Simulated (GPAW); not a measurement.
# A resonance of the Si K edge of SiC (Moissanite, P6_3mc) against bond length

The cell was scaled uniformly, with the atoms at fixed fractional places, and the Si K spectrum of atom 1 (3 C at 1.87 Å and 1 C at 1.94 Å (distorted tetrahedral, site symmetry 3m) at V × 1) was computed each time (GPAW, LDA, full core hole (charged cell), 16-atom cell with 5.9 Å between holes, 5×5×5 k points, dipole transitions, Gaussian full width 0.9 eV up to 4 eV, rising linearly to 3.5 eV at 25 eV). One of the maxima over 12 eV that can be followed through the series is drawn at random; its energy counts from each run's own zero, the lowest empty level, and is refined by a parabola through three grid points.

| volume | nearest distance R (Å) | maximum (eV) |
| --- | --- | --- |
| V × 0.94 | 1.830 | 18.39 |
| V × 0.97 | 1.850 | ? |
| V × 1 | 1.868 | 17.45 |
| V × 1.03 | 1.887 | 17.03 |
| V × 1.06 | 1.905 | 16.63 |

Q: A scattering resonance should follow E = a + b/R². Fit this to the given rows and predict the maximum at V × 0.97.

With x = 1/R²: 0.29861, 0.28658, 0.28084 and 0.27556 Å⁻², mean 0.28540; the mean of E is 17.375 eV. Σ(x − x̄)(E − Ē) = 0.0224 and Σ(x − x̄)² = 0.0002935, so b = 76.3 eV Å² and a = 17.375 − 76.3 × 0.28540 = -4.41 eV. The line passes the given rows within 0.02 eV. At R = 1.850 Å, x = 0.29218 and E = 17.89 eV. The run gives 17.91 eV: the interpolation misses by -0.02 eV, against a total move of 1.76 eV over the series. The offset a shouldn't be read as the rule's energy origin: the zero itself moves with volume. Over so small a range of R any smooth trend fits this form. The holes are only 5.9 Å apart, so the shape is probably not converged with cell size; no larger cell was run here. The mesh is coarse (0.27 Å⁻¹ between points), so small maxima may be mesh ripples.

Measured cost of this study's runs, whether or not they are used above (GPAW, LDA, SiC, cutoff 430 eV), all on 4 MPI ranks of Arm Neoverse V1, shared host:

| run | atoms | k-mesh | spectrum's k-mesh | empty bands | core hole | wall time |
| --- | --- | --- | --- | --- | --- | --- |
| SCF | 4 | 9×9×5 | – | – | – | 6 s |
| core-level spectrum | 16 | 4×4×4 | 5×5×5 | 101 | FCH | 3.2 min |
| core-level spectrum | 16 | 4×4×4 | 5×5×5 | 95 | FCH | 2.7 min |
| core-level spectrum | 16 | 4×4×4 | 5×5×5 | 98 | FCH | 2.9 min |
| core-level spectrum | 16 | 4×4×4 | 5×5×5 | 104 | FCH | 3.2 min |
| core-level spectrum | 16 | 4×4×4 | 5×5×5 | 107 | FCH | 3.3 min |

[Hosts, paths, dates, database ids (printed as entryN), source tags and the programs' standing remarks are cut or masked in the printed files.]

[Lists of maxima count a maximum above −3 eV only where it reaches 4 % of the highest in the window and stands out from its surroundings by 2 % of it (1.5 % where it reaches 55 %); shoulders and weaker maxima are passed over, and of the rest the first, up to two pre-edge ones and the few strongest are named.]
